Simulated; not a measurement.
**Debugging a many-body input for HfSiO4 (Hafnon)**

Aim: the G0W0 gap of HfSiO4 (Hafnon). The first input has a fault.

Program: an electronic-structure code. Level of theory: G0W0 on PBE, plane waves, PAW; PAW set soft_1. Results are calculated unless marked as measured.

## 1. Set-up

The structure is tetragonal, space group I4_1/amd (No. 141). Conventional cell: a = 6.572 Å, b = 6.572 Å, c = 5.963 Å, α = 90.00°, β = 90.00°, γ = 90.00°. Nearest to Hf lie 8 O at 2.11 to 2.26 Å. Si has 4 O at 1.62 Å nearest. Nearest to O lie 1 Si at 1.62 Å and 2 Hf at 2.11 to 2.26 Å. Farther neighbours and most contacts between anions are not listed.

The cell and positions come from the Crystallography Open Database and are kept as given unless a step says otherwise. Spin-orbit coupling is left out unless a step names it.

## 2. First try

input.yaml reads:

```yaml
crystal:
  lattice:
    - [-3.28625, 3.28625, 2.9816]
    - [3.28625, -3.28625, 2.9816]
    - [3.28625, 3.28625, -2.9816]
  atoms:
    - { symbol: Hf, position: [0.75, 0.25, 0.5] }
    - { symbol: Hf, position: [0.0, 0.0, 0.0] }
    - { symbol: Si, position: [0.25, 0.75, 0.5] }
    - { symbol: Si, position: [0.5, 0.5, 0.0] }
    - { symbol: O, position: [0.1353, 0.3198, 0.8155] }
    - { symbol: O, position: [0.0698, 0.7543, 0.6845] }
    - { symbol: O, position: [0.5043, 0.3198, 0.1845] }
    - { symbol: O, position: [0.0698, 0.3853, 0.3155] }
    - { symbol: O, position: [0.6147, 0.9302, 0.6845] }
    - { symbol: O, position: [0.6802, 0.8647, 0.1845] }
    - { symbol: O, position: [0.2457, 0.9302, 0.3155] }
    - { symbol: O, position: [0.6802, 0.4957, 0.8155] }
kpoints:
  mp_grid: { grid: [1, 1, 1] }
hamiltonian:
  xc: pbe
  pseudopotentials: { kind: paw, paw: { folder: soft_1 } }
scf:
  occupations: { method: fixed }
gw:
  n_empty_bands: 135
  ecut_chi: 60
  qp_bands: [v4, c4]
  qp_kpoints: band_edges
  screening: { model: contour_deformation }
```

On the command line:

```bash
> dft run input.yaml --threads 4 --pin off --max-ram 138240MiB --backend cuda --events-out ev --progress --plain --runs-dir out --devices 1 --max-vram 26GiB
```

Numbers of over 12 decimals in the logs are rounded to 6 here.

Output:

```text
GPUs: using 1 of 1 available (devices: 1).
Engine: dft, x86_64-unknown-linux-gnu
Pseudopotentials: kind: paw
Pseudopotential: Hf, paw, valence charge 26, recommended cutoff 420 eV (normal), soft_1/Hf.paw
Pseudopotential: Si, paw, valence charge 4, recommended cutoff 420 eV (normal), soft_1/Si.paw
Pseudopotential: O, paw, valence charge 6, recommended cutoff 420 eV (normal), soft_1/O.paw
Functional definition: PBE
  parameter kappa = 0.804
  parameter beta = 0.066725
  exchange = pbe_x(kappa = kappa, mu = beta*pi^2/3)
  correlation = pbe_c(beta = beta)
device memory: the entry about to start is reckoned to put 1.3 GiB on a device that reports 56.6 GiB free (of which the cap on the GPU budget leaves the run 26.0 GiB)
GPU FFT provider: cuFFT
GPU libraries: cuBLAS 13.8.2, cuFFT 12.4.0, cuSOLVER 12.3.4
Crystal: 12 atoms, lattice volume = 128.798 Å³
Basis set: ecut = 420 eV, 2513 PW (Γ)
Bands: 66, of which v1, the nominal top of the filled ones, is band 54 counted from 1 (53 counted from 0)
Symmetry: 16 space group operations
Space group: I41/amd (ITA 141), of the structure as read, at distance tolerance 5.1e-5 Å
k-points: 1
Non-local potential: Hf, projectors of the file, l = 0: 3, l = 1: 2, l = 2: 2, l = 3: 3
Non-local potential: Si, projectors of the file, l = 0: 2, l = 1: 2, l = 2: 1
Non-local potential: O, projectors of the file, l = 0: 2, l = 1: 2, l = 2: 1
PAW form: soft (Blöchl's): semilocal exchange-correlation on the pseudo side does not see the compensation charge
PAW one-centre angular grid: Hf, 590 points (default); XC on 64 Gauss nodes
PAW one-centre angular grid: Si, 110 points (default); XC on 64 Gauss nodes
PAW one-centre angular grid: O, 110 points (default); XC on 64 Gauss nodes
Initial density: superposition of atomic densities (chi_scale 0.1, normalization cell, long waves kept (reshape's long-wave potential 0.03 eV rms))
Initial wavefunctions: pseudopotential atomic-orbital guess
GPU buffer pool allocated for 64000 grid points (all kernels)
GPU transforms: local potential and band sums: pruned to the plane-wave sphere, on 40×40×40
Functional: x = pbe(κ = 0.804, μ = 0.219515), c = pbe(β = 0.066725)
SCF iter   1: F=—  HF=-37277.018881 eV  |F-HF|=—  |Δ(HF+E_count)|=         —  Δρ=1.15e-1  dr2=2.22e1  ethr=3.10e-3  ⟨swp⟩=5.0  Hψ=208  notcnv=0  defer=9
preconditioner: auto → Resta (q_TF=auto, 2.649 Å⁻¹)  ε∞=5.0  [insulator: Δε(μ)=3.513 eV  Ē_g=15.706 eV  n_scr=42 (ndim 8)  ℏωp=31.4 eV  f_vac=0.000  ε∞_Penn≈5.0]
SCF iter   2: F=—  HF=-37271.196795 eV  |F-HF|=—  |Δ(HF+E_count)|=    5.82e0  Δρ=5.29e-2  dr2=4.73e0  ethr=3.10e-3  ⟨swp⟩=3.0  Hψ=138  notcnv=0  defer=8
SCF iter   3: F=—  HF=-37269.913695 eV  |F-HF|=—  |Δ(HF+E_count)|=    1.28e0  Δρ=2.03e-2  dr2=5.21e-1  ethr=3.10e-3  ⟨swp⟩=3.0  Hψ=109  notcnv=0  defer=8
SCF iter   4: F=—  HF=-37269.592342 eV  |F-HF|=—  |Δ(HF+E_count)|=   3.21e-1  Δρ=1.07e-2  dr2=1.10e-1  ethr=4.83e-4  ⟨swp⟩=3.0  Hψ=117  notcnv=0  defer=10
SCF iter   5: F=—  HF=-37269.655602 eV  |F-HF|=—  |Δ(HF+E_count)|=   6.33e-2  Δρ=3.39e-3  dr2=9.86e-3  ethr=1.02e-4  ⟨swp⟩=2.0  Hψ=139  notcnv=0  defer=8
SCF iter   6: F=—  HF=-37269.656166 eV  |F-HF|=—  |Δ(HF+E_count)|=   5.64e-4  Δρ=9.39e-4  dr2=1.18e-3  ethr=9.13e-6  ⟨swp⟩=2.0  Hψ=109  notcnv=0  defer=10
SCF iter   7: F=—  HF=-37269.657727 eV  |F-HF|=—  |Δ(HF+E_count)|=   1.56e-3  Δρ=5.20e-4  dr2=2.99e-4  ethr=1.10e-6  ⟨swp⟩=2.0  Hψ=119  notcnv=0  defer=10
SCF iter   8: F=—  HF=-37269.657758 eV  |F-HF|=—  |Δ(HF+E_count)|=   3.14e-5  Δρ=1.03e-4  dr2=1.13e-5  ethr=2.76e-7  ⟨swp⟩=2.0  Hψ=117  notcnv=0  defer=8
SCF iter   9: F=—  HF=-37269.657769 eV  |F-HF|=—  |Δ(HF+E_count)|=   1.03e-5  Δρ=2.33e-5  dr2=7.19e-7  ethr=1.04e-8  ⟨swp⟩=2.0  Hψ=112  notcnv=0  defer=4
SCF iter  10: F=-37269.657769 eV  HF=-37269.657769 eV  |F-HF|=2.37e-8  |Δ(HF+E_count)|=   2.52e-7  Δρ=3.40e-6  dr2=1.72e-8  ethr=9.26e-11  ⟨swp⟩=12.0  Hψ=272  notcnv=0
SCF 1 converged in 10 iterations: F = -37269.657769 eV  dr2 = 1.72e-8
[...]
device memory: the entry about to start is reckoned to put 1.6 GiB on a device that reports 56.3 GiB free (of which the cap on the GPU budget leaves the run 26.0 GiB)
NSCF: frozen V_eff on 1 k-points
[...]
device memory: the entry about to start is reckoned to put 1.4 GiB on a device that reports 56.2 GiB free (of which the cap on the GPU budget leaves the run 26.0 GiB)
NSCF: frozen V_eff on 1 k-points
G₀W₀ screening: q 1/1
G₀W₀ self-energy: k 1/1
device memory: the entry about to start is reckoned to put 1.0 GiB on a device that reports 55.6 GiB free (of which the cap on the GPU budget leaves the run 26.0 GiB)
NSCF: frozen V_eff on 1 k-points
device memory: the entry about to start is reckoned to put 1.0 GiB on a device that reports 55.6 GiB free (of which the cap on the GPU budget leaves the run 26.0 GiB)
NSCF: frozen V_eff on 1 k-points
device memory: the entry about to start is reckoned to put 1.0 GiB on a device that reports 55.6 GiB free (of which the cap on the GPU budget leaves the run 26.0 GiB)
NSCF: frozen V_eff on 1 k-points
device memory: the entry about to start is reckoned to put 1.0 GiB on a device that reports 55.6 GiB free (of which the cap on the GPU budget leaves the run 26.0 GiB)
NSCF: frozen V_eff on 1 k-points
device memory: the entry about to start is reckoned to put 1.0 GiB on a device that reports 55.5 GiB free (of which the cap on the GPU budget leaves the run 26.0 GiB)
NSCF: frozen V_eff on 1 k-points
SCF converged after 10 iterations
Free energy (F): -37269.657769 eV
Harris-Foulkes:  -37269.657769 eV  (|F-HF|=2.37e-8)
Internal energy: -37269.657769 eV  (E = F + TS)
E sigma→0 (E₀):  -37269.657769 eV
Fermi energy:    9.698467 eV
--- Per-component energies (eV) ---
  E_band       = -265.824159
  E_kinetic    = 2272.225898
  E_local      = -18435.711644  (includes V_loc(G=0)·N_el)
  E_nonlocal   = 596.888258
  E_hartree    = 8563.215180
  E_xc         = -1221.746030
  E_vxc        = -1340.332112  (∫ρ·V_xc dr)
  E_paw        = -17733.124415  (= ΣΔE_a)
  E_vpaw       = -485.327062  (= ΣTr[D̂ρ^β])
  E_aug_tail   = 0.006633  (compensation charges beyond the density's cutoff)
  E_ewald      = -11311.411650
  E_smearing   = -0.000000  (= −TS)
  E_closure    = 0.000000  (closes the sum)
  Σ components = -37269.657769   (vs F -37269.657769, Δ=0.00e0)
--- Band table (eV) ---
  k-point 0: bands = [... 50 lower, 9.1161, 9.1161, 9.1411, 9.6985, 15.1861, 15.5169, 15.6745, 15.6745, ... 8 higher]
--- G₀W₀: contour deformation, 5 samples at zero and on the imaginary axis and 0 off it, 1 q-point, 135 empty bands' worth ---
  eigenvalues of the whole cell's RPA ε∞ on this k-mesh (on a slab, of 1 + 4πα/V) = 4.6971, 4.6971, 5.3329; static W/v taken at q = 0 is 0.203940
  gw.qp_kpoints: band_edges: 1 of 1 stored k-point solved, in 1 pass; an edge of the gap read off the rows below is read off those points alone
    ik  band        ε_KS         Σx   Σc(E_QP)       V_xc       Z   E_QP_lin       E_QP  E_QP is
     0    51      9.1161   -27.5842     5.5907   -21.4590  0.7757     8.5783     8.5815  root
     0    52      9.1161   -27.5842     5.5907   -21.4590  0.7757     8.5783     8.5815  root
     0    53      9.1411   -26.9423     5.7957   -20.4824  0.7683     8.4713     8.4769  root
     0    54      9.6985   -27.2992     5.7764   -20.9236  0.7708     9.0950     9.0992  root
     0    55     15.1861   -11.5543    -5.2118   -18.1818  0.8074    16.6239    16.6018  root
     0    56     15.5169   -11.9511    -4.8599   -18.2178  0.8064    16.9446    16.9235  root
     0    57     15.6745   -12.2079    -5.1064   -18.7590  0.8097    17.1413    17.1190  root
     0    58     15.6745   -12.2079    -5.1064   -18.7590  0.8097    17.1413    17.1190  root
```

The job ended after 9.1 s (1 × NVIDIA H100 80GB HBM3 (shared by 3 runs) with 4 threads of AMD EPYC 7R13 (Zen 3), shared host; peak memory 0.99 GiB; 5.2 s of CPU time).

Reading the cycles: dr2 is the Hartree energy of the density residual (eV), the measure of convergence; HF is the Harris–Foulkes estimate of the energy, which meets the free energy F at convergence.

**What went wrong?**

The run ended normally, though the input holds a fault or crude settings.

The fault: one k-point. One point can't sample the density or the screening of a small cell, and the band edges may lie elsewhere in the zone.

It printed a gap of 7.50 eV, which is an artefact of the settings.

## 3. A better input

Now the one-shot GW correction: screening in the RPA, then the self-energy of the levels asked for. This step takes PAW set soft_1 files.

Edit input.yaml of step 2 so:

```diff
@@ -19,3 +19,3 @@
 kpoints:
-  mp_grid: { grid: [1, 1, 1] }
+  mp_grid: { grid: [4, 4, 4] }
 hamiltonian:
@@ -26,4 +26,4 @@
 gw:
-  n_empty_bands: 135
-  ecut_chi: 60
+  n_empty_bands: 116
+  ecut_chi: 54
   qp_bands: [v4, c4]
```

Output:

```text
GPUs: using 1 of 1 available (devices: 1).
[...]
GPU FFT provider: cuFFT
GPU libraries: cuBLAS 13.8.2, cuFFT 12.4.0, cuSOLVER 12.3.4
Crystal: 12 atoms, lattice volume = 128.798 Å³
Basis set: ecut = 420 eV, 2513 PW (Γ)
Bands: 66, of which v1, the nominal top of the filled ones, is band 54 counted from 1 (53 counted from 0)
Symmetry: 16 space group operations
[...]
k-points: 13 of 64
[...]
GPU buffer pool allocated for 64000 grid points (all kernels)
[...]
SCF iter   1: F=—  HF=-37280.946679 eV  |F-HF|=—  |Δ(HF+E_count)|=         —  Δρ=1.11e-1  dr2=2.33e1  ethr=3.10e-3  ⟨swp⟩=5.0  Hψ=3021  notcnv=0  defer=119
[...]
SCF iter  10: F=-37273.374948 eV  HF=-37273.374948 eV  |F-HF|=8.11e-9  |Δ(HF+E_count)|=   5.87e-8  Δρ=3.50e-6  dr2=1.76e-8  ethr=9.26e-11  ⟨swp⟩=10.5  Hψ=4191  notcnv=0
SCF 1 converged in 10 iterations: F = -37273.374948 eV  dr2 = 1.76e-8
[...]
0    51      8.8815   -26.9861     4.8695   -21.5041  0.7929     8.2653     8.2690  root
     0    52      8.8815   -26.9861     4.8695   -21.5041  0.7929     8.2653     8.2690  root
     0    53      8.8968   -26.3592     5.0817   -20.5255  0.7842     8.1386     8.1449  root
     0    54      9.4424   -26.6162     5.0202   -20.9482  0.7875     8.7903     8.7946  root
     0    55     15.2888   -11.9095    -4.5943   -18.1549  0.8201    16.9685    16.9400  root
     0    56     15.5598   -12.2088    -4.3081   -18.1749  0.8187    17.2458    17.2177  root
     0    57     15.7007    -9.2791    -3.9790   -14.3323  0.8451    16.7827    16.7749  root
     0    58     15.7424   -12.6111    -4.3951   -18.6868  0.8266    17.4494    17.4229  root
[...]
11    55     15.3171   -11.9958    -4.2409   -17.8378  0.8224    16.9428    16.9182  root
    11    56     15.3171   -11.9958    -4.2409   -17.8378  0.8224    16.9428    16.9182  root
    11    57     16.1319   -12.3724    -4.4800   -18.5535  0.8247    17.8614    17.8330  root
    11    58     16.1319   -12.3724    -4.4800   -18.5535  0.8247    17.8614    17.8330  root
[key lines of the parts left out:]
SCF converged after 10 iterations
Free energy (F): -37273.374948 eV
Fermi energy:    9.442400 eV
```

It took 14 s on 1 × NVIDIA H100 80GB HBM3 (shared by 3 runs) with 4 threads; peak memory 1.2 GiB; 22 s of CPU time.

Numbers from this step:

```
bands summed                                 : 170
RPA ε∞ on this mesh (eigenvalues)            : 3.746, 3.746, 3.967
plane waves in the screening matrix          : 119
q-points in the mesh                         : 64
G0W0 gap on the mesh                         : 7.614 eV
k of the valence top                         : 0, 0, 0
k of the conduction bottom                   : 0, 0, -0.5
starting gap on the mesh                     : 5.472 eV
Z at the valence top                         : 0.7875
Z at the conduction bottom                   : 0.8290
least direct G0W0 gap on the computed points : 7.980 eV
```

The gap on the mesh goes from 5.47 eV to 7.61 eV, a correction of +2.14 eV. Between the two edge states, bare exchange in place of the xc potential would open the gap by 11.43 eV, and correlation takes back 9.29 eV.

## 4. Results

- first try: converged after 9.1 s
- better run: G0W0 gap on the mesh 7.61 eV (4×4×4 mesh, 116 empty bands, screening to 54 eV, PAW set soft_1 files)

The second run differs in: mesh, empty bands and screening cutoff (eV). Bands and cutoff are finite, so the gap is not at the basis limit. The miss can reach some tenths of an eV and take either sign; the mesh is an error of its own. The many-body steps are scalar-relativistic: spin-orbit coupling is not in them.

[Paths, hosts, dates, memory and timing lines, banners, echoed tables and standing remarks are left out of the program output.]

[Logs are printed without paths, hosts, clocks, repeated set-up lines and the standing remarks that a program may print on its own settings, such as how far it seeks lower states.]

[Runs of the session that timed out or met a known fault of the program may be left out.]

[Cells called generated may have been cut or substituted from an entry of the Crystallography Open Database or the Materials Project.]

[Hosts, paths, dates, database ids (printed as entryN), source tags and the programs' standing remarks are cut or masked in the printed files.]
